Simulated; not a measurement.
# V_N-V_Be (−1) in a 120-atom cell of Be3N2 (P6_3/mmc), part 2 of 2

Wanted: the geometry of V_N-V_Be at charge −1 in Be3N2 (P6_3/mmc), and the states that it brings. We take a cell of 120 host atoms with 1 N and 1 Be taken out.

Plane-wave PAW DFT, PBEsol and r2SCAN; relaxation and single points of a defect supercell at fixed charge in a uniform background.

So far: Starting point; Relaxing the atoms, PBEsol.

## (3) Single point on the relaxed structure

Level of this step: plane-wave PAW DFT, PBEsol; single point of a charged defect supercell on the structure relaxed with PBEsol.

Defect states can disperse in a cell of this size, so the energy is taken again at a 2×2×2 shifted mesh, on the relaxed structure. This run also reports how far each state near the gap is spread.

The sampling is now a 2×2×2 shifted mesh.

File qm1.point/input.yaml:

```yaml
crystal:
  checkpoint: "../qm1.relax.run"
  host: checkpoint
total_charge: -1
basis:
  ecutwfc: 420
  xc_grid: 2
hamiltonian:
  xc: pbesol
kpoints:
  mp_grid: { grid: [2, 2, 2], shift: [0.5, 0.5, 0.5] }
scf:
  occupations: { method: fermi_dirac, width: 0.01 }
  max_iter: 80
output:
  forces: true
  eigenvalues: true
  charged_corrections:
    epsilon: [4.54, 4.54, 5.47]
    static_epsilon: [11.71, 11.71, 32.82]
    defect_position: [0.5, 0.583333, 0.539123]
  eigenstates: { localisation: true }
  populations: true
  band_densities: [{ bands: [v1, v1] }, { bands: [c1, c1] }]
  write_density: true
  write_potential: true
  volumetric_format: npy
checkpoint:
  read: "../qm1.relax.run"
  write: "../qm1.point.run"
  compress: false
  write_wavefunctions: false
  write_every: 100000
```

The run is started by

```bash
dft run input.yaml --threads 4 --pin off --max-ram 7536MiB --backend cpu --events-out ev --progress --plain --runs-dir out
```

Numbers of over 12 decimals in the logs are rounded to 6 here.

What it wrote:

```text
[...]
crystal.checkpoint: the structure is that of <dir>, a `relax` run, at its step 6: its result, under pbesol at a charge of -1 e; 118 atoms read, 0 with a starting moment; crystal.structure_sha256 for this input is
[...]
Crystal: 118 atoms, lattice volume = 812.349 Å³
Basis set: ecut = 420 eV, 15933 PW (Γ), exchange–correlation on 144×144×144 points (8 copies of the dense FFT grid, shifted against one another)
Bands: 307, of which v1, the nominal top of the filled ones, is band 189 counted from 1 (188 counted from 0)
Symmetry: 1 space group operations
[...]
k-points: 4 of 8 (time reversal used)
[...]
iter 1 solved again at ethr=2.27e-7 eV; its pass at ethr=3.10e-3 eV (dr2=8.58e-4 eV) is discarded
[...]
SCF iter   6: F=-24323.108073 eV  HF=-24323.108073 eV  |F-HF|=2.68e-9  |Δ(HF+E_count)|=   1.21e-8  Δρ=5.78e-7  dr2=3.57e-9  ethr=1.16e-11  ⟨swp⟩=22.0  Hψ=9588  notcnv=0
SCF 1 converged in 6 iterations: F = -24323.108073 eV  dr2 = 3.57e-9
[...]
SCF converged after 6 iterations
Free energy (F): -24323.108073 eV
[...]
Internal energy: -24323.108073 eV  (E = F + TS)
E sigma→0 (E₀):  -24323.108073 eV
Fermi energy:    9.852850 eV
[...]
--- Forces (eV/Å), atoms counted from 1 ---
  atom   1  Be     0.00076316    -0.00182376     0.00006192
  atom   2  Be    -0.00044830    -0.00277108    -0.00096596
  [... 3 atoms left out ...]
  atom   6  Be     0.00581223    -0.02269728     0.00077829
  [... 35 atoms left out ...]
  atom  42  Be    -0.01558602     0.00101473    -0.00442646
  [... 5 atoms left out ...]
  atom  48  Be    -0.00055715    -0.00133990     0.00206801
  [... 5 atoms left out ...]
  atom  54  N      0.00311229    -0.00410886    -0.00293800
  [... 39 atoms left out ...]
  atom  94  Be     0.01357817     0.01404718     0.00535824
  [... 4 atoms left out ...]
  atom  99  Be    -0.00166192    -0.00383556     0.00237602
  atom 100  Be    -0.00159555     0.02455325    -0.00189922
  [... 4 atoms left out ...]
  atom 105  Be    -0.00562368     0.00259911     0.01618872
  [... 5 atoms left out ...]
  atom 111  N      0.00453569    -0.00741506    -0.00444358
  [... 4 atoms left out ...]
  atom 116  N      0.00199706     0.00284454    -0.00367713
  [... 2 atoms left out ...]
  max |Σ_I F_I| component: 4.29e-5 eV/Å
[...]
F Makov-Payne    = n/a  (the rows are of the electrons' constant alone; dft place-levels tells what screens the charge)
[...]
--- Band table (eV) ---
[...]
[... further k-points left out ...]
--- Löwdin populations: 118 sites ---
  site symbol       q [e]
     0     Be      0.5232
     1     Be      0.5229
  [... 3 atoms left out ...]
     5     Be      0.6386
  [... 35 atoms left out ...]
    41     Be      0.6259
  [... 5 atoms left out ...]
    47     Be      0.5156
  [... 5 atoms left out ...]
    53      N      6.8104
  [... 39 atoms left out ...]
    93     Be      0.6385
  [... 4 atoms left out ...]
    98     Be      0.5207
    99     Be      0.6261
  [... 4 atoms left out ...]
   104     Be      0.5470
  [... 5 atoms left out ...]
   110      N      6.8104
  [... 4 atoms left out ...]
   115      N      6.9019
  [... 2 atoms left out ...]
  spilling = 0.050648 (of n_electrons = 378.000000)
--- Band densities, each state counted as filled ---
  window                                       electrons  max residual (eV)  cut levels
  bands: [v1, v1]                               2.000000            6.4e-10           0
  bands: [c1, c1]                               2.000000             2.0e-5           0
```

The job ended after 1.9 min (4 threads of Arm Neoverse V1, shared host; peak memory 4.6 GiB).

In the SCF lines HF is the Harris–Foulkes energy and dr2 the Hartree energy of the density residual, in eV; the loop may stop once dr2 is under the threshold and the program's other checks hold. Hψ counts applications of the Hamiltonian.

Under PBEsol at a 2×2×2 shifted mesh the largest force component on this structure is 0.10 eV/Å, so it isn't at rest in these settings.

States next to the filling edge at the first k-point, on the run's own zero (eigenstates.tsv). The participation number counts the atoms that a state is spread over, of 118; bands count from 0.

| spin | band | energy (eV) | occupation | participation | largest share on | share |
| --- | --- | --- | --- | --- | --- | --- |
| both | 183 | 7.129 | 2.00 | 53.9 | N113 | 0.05 |
| both | 184 | 7.204 | 2.00 | 40.1 | N116 | 0.11 |
| both | 185 | 7.318 | 2.00 | 14.7 | N116 | 0.21 |
| both | 186 | 7.391 | 2.00 | 11.8 | N116 | 0.26 |
| both | 187 | 7.548 | 2.00 | 23.8 | N116 | 0.15 |
| both | 188 | 8.250 | 2.00 | 19.4 | Be70 | 0.11 |
| both | 189 | 11.647 | 0.00 | 25.8 | Be94 | 0.10 |
| both | 190 | 11.735 | 0.00 | 22.7 | Be100 | 0.10 |
| both | 191 | 12.048 | 0.00 | 90.9 | Be107 | 0.02 |
| both | 192 | 12.122 | 0.00 | 94.1 | Be77 | 0.02 |
| both | 193 | 12.272 | 0.00 | 63.2 | Be42 | 0.05 |

Under PBEsol at the first k-point of a 2×2×2 shifted mesh, the highest filled state is spread over 19 of 118 atoms, and the lowest empty one, 3.40 eV above it, is spread over 26 of 118 atoms.

Valence electrons by atom (Löwdin), nearest atoms first, with the excess over far atoms of the same element, which can also hold differences between inequivalent host sites (the log counts sites from 0):

| atom | distance from the centre (Å) | electrons | excess |
| --- | --- | --- | --- |
| Be42 | 1.85 | 0.626 | 0.104 |
| Be100 | 1.85 | 0.626 | 0.105 |
| Be105 | 2.06 | 0.547 | 0.025 |
| Be6 | 2.28 | 0.639 | 0.117 |
| Be94 | 2.29 | 0.638 | 0.117 |
| N116 | 2.29 | 6.902 | 0.073 |
| N54 | 2.29 | 6.810 | -0.019 |
| N111 | 2.30 | 6.810 | -0.019 |

Smooth density of the highest filled band in the ab plane at fractional z = 0.539, through the centre, with atoms of Be and N within 0.45 Å of it.

Ten steps, logarithmic in the rise over the least value, from '_' (0.01 × 1e-2 Å⁻³) to '@' (9.84 × 1e-2 Å⁻³), each cell a mean:
```
--..______........______::::::..______..::::::..__..--==
..____..::::::::....____....__________::====::..__..::::
____..--==++==--::..__________........--==--..__________
____::========--..________....::--==++::::______________
..__::====--::....______::::::--==++++--..__....____::::
::..--==--::....::....::----::::::----..__..::....--==--
::..::::::..::----::====--::______....____::==--==**++==
........__..--======**==..__..--======::__==**==****++==
__________::----::++==....--++++******==..++**--====--..
__________........::..--++**####%%%%##++::==++::__..____
::::..____________..==**####%%%%@@@@%%++::====::______..
----::______....__--**##%%@@@@@@@@@@%%====++==::..____..
--::..____::::....++##%%@@@@@@@@@@@@**--++==--..______::
..________--==::::**%%@@@@@@@@@@%%**--++++--..________..
____......++**----##@@@@@@@@@@%%++--****==::::..________
..::==++--****--::**%%%%%%##**==--**##++++++==::________
::==++**====++==----++++++==::..==++++##**++--........__
--++++++..--==++++====--....::::::::++**++--..::----..__
--====::..--==++**####++--::::::__::====--..--==++--....
::::..__..::--==++**++--::::..____..::::..--++======::..
________......--++**==..______________..::====--==--::..
____________--++##**==..____....______..::--::::::::..__
::..______::==++++==::____..::::..____............____..
--....____::====--::..__..----::..______........____::--
```
Columns run along a (9.8 Å), rows up along b (9.8 Å). Atoms in or near the plane, at fractional coordinates: Be at (0.00, 0.17), Be at (0.16, 0.00), Be at (0.33, 0.32), N at (0.00, 0.00), N at (0.17, 0.33), N at (0.33, 0.17), Be at (0.00, 0.67), Be at (0.16, 0.50), Be at (0.33, 0.83), N at (0.00, 0.50), N at (0.16, 0.83), N at (0.32, 0.66), Be at (0.50, 0.16), Be at (0.67, 0.00) and more.

Smooth density of the lowest empty band in the ab plane at fractional z = 0.539, through the centre, with atoms of Be and N within 0.45 Å of it.

Values in Å⁻³, 13 rows by 16 columns, each cell a mean:
```
0.002 0.001 0.001 0.002 0.003 0.003 0.001 0.003 0.002 0.001 0.001 0.002 0.004 0.002 0.001 0.003
0.003 0.002 0.011 0.006 0.002 0.002 0.001 0.002 0.003 0.004 0.006 0.004 0.001 0.001 0.001 0.002
0.005 0.004 0.010 0.002 0.001 0.001 0.002 0.002 0.002 0.004 0.009 0.002 0.000 0.001 0.002 0.006
0.004 0.001 0.003 0.003 0.002 0.003 0.003 0.001 0.001 0.002 0.004 0.003 0.001 0.004 0.006 0.008
0.001 0.002 0.003 0.003 0.002 0.004 0.001 0.001 0.003 0.012 0.021 0.009 0.011 0.019 0.004 0.002
0.001 0.001 0.001 0.001 0.001 0.003 0.005 0.002 0.004 0.022 0.035 0.009 0.006 0.007 0.002 0.001
0.004 0.001 0.001 0.001 0.003 0.014 0.022 0.012 0.009 0.028 0.025 0.004 0.004 0.003 0.001 0.004
0.002 0.001 0.001 0.005 0.004 0.035 0.056 0.033 0.019 0.015 0.003 0.002 0.001 0.001 0.001 0.002
0.005 0.005 0.008 0.014 0.004 0.028 0.042 0.024 0.012 0.004 0.005 0.005 0.003 0.002 0.001 0.002
0.009 0.006 0.006 0.007 0.005 0.003 0.005 0.004 0.002 0.002 0.002 0.004 0.003 0.002 0.002 0.003
0.003 0.002 0.004 0.005 0.004 0.008 0.006 0.001 0.001 0.002 0.003 0.003 0.002 0.013 0.007 0.002
0.000 0.001 0.002 0.002 0.006 0.005 0.001 0.001 0.001 0.001 0.002 0.002 0.002 0.006 0.002 0.001
0.002 0.001 0.001 0.006 0.008 0.005 0.001 0.002 0.004 0.001 0.001 0.002 0.002 0.003 0.002 0.002
```
Columns run along a (9.8 Å), rows up along b (9.8 Å). Atoms in or near the plane, at fractional coordinates: Be at (0.00, 0.17), Be at (0.16, 0.00), Be at (0.33, 0.32), N at (0.00, 0.00), N at (0.17, 0.33), N at (0.33, 0.17), Be at (0.00, 0.67), Be at (0.16, 0.50), Be at (0.33, 0.83), N at (0.00, 0.50), N at (0.16, 0.83), N at (0.32, 0.66), Be at (0.50, 0.16), Be at (0.67, 0.00) and more.

Valence density in the ab plane at fractional z = 0.539, through the centre, with atoms of Be and N within 0.45 Å of it. It is the smooth field of the valence electrons, not physical close to the nuclei.

Values in e/Å³, 13 rows by 16 columns, each cell a mean:
```
1.2 0.4 0.3 0.5 0.3 0.2 0.5 1.4 1.1 0.4 0.3 0.5 0.4 0.2 0.5 1.4
0.2 0.4 1.5 1.6 0.5 0.2 0.3 0.3 0.2 0.4 1.4 2.0 0.7 0.3 0.3 0.3
0.2 0.9 2.0 1.0 0.3 0.3 0.3 0.2 0.2 0.5 1.6 1.2 0.4 0.3 0.3 0.2
0.3 0.5 0.4 0.3 0.6 1.5 0.9 0.2 0.1 0.2 0.3 0.2 0.5 1.4 1.0 0.3
0.3 0.3 0.2 0.4 1.6 2.0 0.5 0.1 0.1 0.1 0.1 0.3 1.3 2.1 0.8 0.3
1.2 0.7 0.3 0.4 0.7 0.4 0.1 0.1 0.1 0.1 0.2 0.4 0.6 0.5 0.3 0.6
2.0 0.6 0.2 0.3 0.2 0.1 0.1 0.1 0.1 0.2 0.2 0.3 0.2 0.2 0.5 1.9
0.5 0.3 0.6 0.9 0.4 0.2 0.2 0.2 0.2 0.3 0.7 1.0 0.5 0.3 0.5 0.8
0.2 0.6 2.1 1.7 0.5 0.2 0.2 0.2 0.2 0.7 2.2 1.8 0.5 0.2 0.3 0.2
0.3 0.7 1.0 0.5 0.3 0.7 0.7 0.3 0.3 0.7 1.1 0.5 0.3 0.7 0.7 0.3
0.2 0.3 0.2 0.2 1.0 2.3 1.3 0.3 0.2 0.3 0.2 0.2 1.0 2.4 1.3 0.4
0.6 0.5 0.2 0.4 1.1 1.2 0.5 0.3 0.6 0.4 0.2 0.4 1.0 1.1 0.4 0.3
2.2 0.9 0.3 0.3 0.3 0.2 0.3 1.2 1.9 0.8 0.3 0.3 0.3 0.2 0.3 1.2
```
Columns run along a (9.8 Å), rows up along b (9.8 Å). Atoms in or near the plane, at fractional coordinates: Be at (0.00, 0.17), Be at (0.16, 0.00), Be at (0.33, 0.32), N at (0.00, 0.00), N at (0.17, 0.33), N at (0.33, 0.17), Be at (0.00, 0.67), Be at (0.16, 0.50), Be at (0.33, 0.83), N at (0.00, 0.50), N at (0.16, 0.83), N at (0.32, 0.66), Be at (0.50, 0.16), Be at (0.67, 0.00) and more.

## (4) Single point, r2SCAN

r2SCAN on the same structure is run to see how far the result rests on the functional, though not on the errors that semilocal functionals share; the sampling changes too, to one point at (¼, ¼, ¼), so differences hold both changes. This run also reports how far each state near the gap is spread.

The sampling is now one point at (¼, ¼, ¼).

qm1.r2scan/input.yaml, as its differences from qm1.point/input.yaml of step 3:

```diff
@@ -5,8 +5,8 @@
 basis:
-  ecutwfc: 420
+  ecutwfc: 500
   xc_grid: 2
 hamiltonian:
-  xc: pbesol
+  xc: r2scan
 kpoints:
-  mp_grid: { grid: [2, 2, 2], shift: [0.5, 0.5, 0.5] }
+  mp_grid: { grid: [1, 1, 1], shift: [0.25, 0.25, 0.25] }
 scf:
@@ -27,5 +27,5 @@
   volumetric_format: npy
+  elf: true
 checkpoint:
-  read: "../qm1.relax.run"
-  write: "../qm1.point.run"
+  write: "../qm1.r2scan.run"
   compress: false
```

What it wrote:

```text
[...]
Crystal: 118 atoms, lattice volume = 812.349 Å³
Basis set: ecut = 500 eV, 20549 PW (Γ), exchange–correlation on 144×144×144 points (8 copies of the dense FFT grid, shifted against one another)
Bands: 307, of which v1, the nominal top of the filled ones, is band 189 counted from 1 (188 counted from 0)
Symmetry: 1 space group operations
[...]
k-points: 1
[...]
SCF iter   1: F=—  HF=-24833.237648 eV  |F-HF|=—  |Δ(HF+E_count)|=         —  Δρ=7.57e-3  dr2=4.84e-1  dr2_τ=9.88e0  ethr=1.77e-3  ⟨swp⟩=7.0  Hψ=1745  notcnv=0  defer=89
[...]
SCF iter   9: F=-24840.605852 eV  HF=-24840.605852 eV  |F-HF|=7.79e-10  |Δ(HF+E_count)|=   1.11e-8  Δρ=1.09e-6  dr2=9.35e-9  dr2_τ=7.30e-10  ethr=2.65e-11  ⟨swp⟩=25.0  Hψ=3025  notcnv=0
SCF 1 converged in 9 iterations: F = -24840.605852 eV  dr2 = 9.35e-9
[...]
SCF converged after 9 iterations
Free energy (F): -24840.605852 eV
[...]
atom 116  N      0.00973727    -0.00600927     0.09553873
[...]
max |Σ_I F_I| component: 1.04e-2 eV/Å
[...]
--- Band table (eV) ---
[...]
--- Löwdin populations: 118 sites ---
  site symbol       q [e]
     0     Be      0.5069
     1     Be      0.5066
[...]
5     Be      0.6315
[...]
41     Be      0.6163
[...]
47     Be      0.4975
[...]
53      N      6.8632
[...]
93     Be      0.6317
[...]
98     Be      0.5037
    99     Be      0.6156
  [... 4 atoms left out ...]
   104     Be      0.5302
  [... 5 atoms left out ...]
   110      N      6.8642
  [... 4 atoms left out ...]
   115      N      6.9538
  [... 2 atoms left out ...]
  spilling = 0.047193 (of n_electrons = 378.000000)
--- Band densities, each state counted as filled ---
  window                                       electrons  max residual (eV)  cut levels
  bands: [v1, v1]                               2.000000            6.8e-10           0
  bands: [c1, c1]                               2.000000             1.2e-4           0
[key lines of the parts left out:]
Fermi energy:    10.205815 eV
```

Wall time 45 s (4 threads); peak memory 2.1 GiB; 2.9 min of CPU time.

Under r2SCAN at one point at (¼, ¼, ¼) the largest force component on this structure is 0.10 eV/Å.

Under r2SCAN at one point at (¼, ¼, ¼), the highest filled state is spread over 18 of 118 atoms, and the lowest empty one, 3.88 eV above it, is spread over 20 of 118 atoms.

Smooth density of the highest filled band in the ab plane at fractional z = 0.539, through the centre, with atoms of Be and N within 0.45 Å of it.

Ten steps, logarithmic in the rise over the least value, from '0' (0.00 Å⁻³) to '9' (0.11 Å⁻³), each cell a mean:
```
3000000000000122000122210135
1000123321000000000244210133
0000255431000000111343100110
0001254320000012345221000000
1025411110001223456410110122
1135410121022222333101211343
1133211231343100011002324654
0121112333531012344204636653
0000012324311345666415734431
0110011011135677887525520110
3321000001467788998524420000
4421001103678999998444320001
2100012115789999996354310000
0000034226899999863553100000
0011156327999987536631110000
0245356326888764267555310100
1456444433454421454765312210
3555224444432122225653123320
3442024457753322024431145421
2210123346532210012112434321
0000111366410000000124433211
0000003676410001000233322100
0000024554200123200111011000
3000023331000143200000110013
```
Columns run along a (9.8 Å), rows up along b (9.8 Å). Atoms in or near the plane, at fractional coordinates: Be at (0.00, 0.17), Be at (0.16, 0.00), Be at (0.33, 0.32), N at (0.00, 0.00), N at (0.17, 0.33), N at (0.33, 0.17), Be at (0.00, 0.67), Be at (0.16, 0.50), Be at (0.33, 0.83), N at (0.00, 0.50), N at (0.16, 0.83), N at (0.32, 0.66), Be at (0.50, 0.16), Be at (0.67, 0.00) and more.

## (5) What came out

```
charge                                                                     : −1
total moment                                                               : none, the run has no spin polarisation
energy gained in the first finished relaxation of this state as set up     : 3.92 eV, from the randomly displaced start
largest displacement from the ideal sites (PBEsol)                         : 0.27 Å
atoms nearest to the centre (PBEsol)                                       : Be 1.85, Be 1.85, Be 2.06, Be 2.28, Be 2.29, N 2.29, N 2.29, N 2.30 Å
correction by place-levels, image charge and alignment (PBEsol)            : 0.35 eV
highest filled state at the first k-point (PBEsol, 2×2×2 shifted mesh)     : spread over 19 of 118 atoms
lowest empty state at the first k-point (PBEsol, 2×2×2 shifted mesh)       : 3.40 eV above it, spread over 26 of 118 atoms
highest filled state at the first k-point (r2SCAN, one point at (¼, ¼, ¼)) : spread over 18 of 118 atoms
lowest empty state at the first k-point (r2SCAN, one point at (¼, ¼, ¼))   : 3.88 eV above it, spread over 20 of 118 atoms
```

At charge −1 the cell relaxes by 3.92 eV from its start (a figure that depends in part on that start) in its first finished relaxation; after the last one (PBEsol) atoms stand up to 0.27 Å from the ideal sites; at the first k-point (PBEsol, 2×2×2 shifted mesh) the highest filled state is spread over 19 of 118 atoms and the lowest empty one lies 3.40 eV above it. place-levels (PBEsol) holds charge −1 at 0 μB (lowest) and 2 μB (2.81 eV over the lowest), and puts (0/−1) at 1.05 eV (no change of the lowest state) above the valence top, with a gap of 3.25 eV. The energy fell by 3.919 eV from the randomly displaced start; against the sites as typed, Be48 ends farthest off, by 0.27 Å. Under PBEsol at a 2×2×2 shifted mesh the largest force component on this structure is 0.10 eV/Å, so it isn't at rest in these settings. Against a neutral run at the same places, place-levels reads the difference in charge as narrow (1.42 Å where it is widest against the cell, wide from 1.47 Å); the carrier so read can be that of either run. Limits (PBEsol results): PBEsol makes the gap too small and tends to spread out bound carriers; force components of up to 0.10 eV/Å remain in a run at the final settings.

[Logs are printed without paths, hosts, clocks, repeated set-up lines and the standing remarks that a program may print on its own settings, such as how far it seeks lower states.]

[Hosts, paths, dates, database ids (printed as entryN), source tags and the programs' standing remarks are cut or masked in the printed files.]

[A defect's name tells the site on which it was built; relaxed atoms can leave that site.]

[For some hosts the program warned that the k-mesh of the response run may be too coarse for force constants and the static dielectric constant; such warnings are not shown here.]
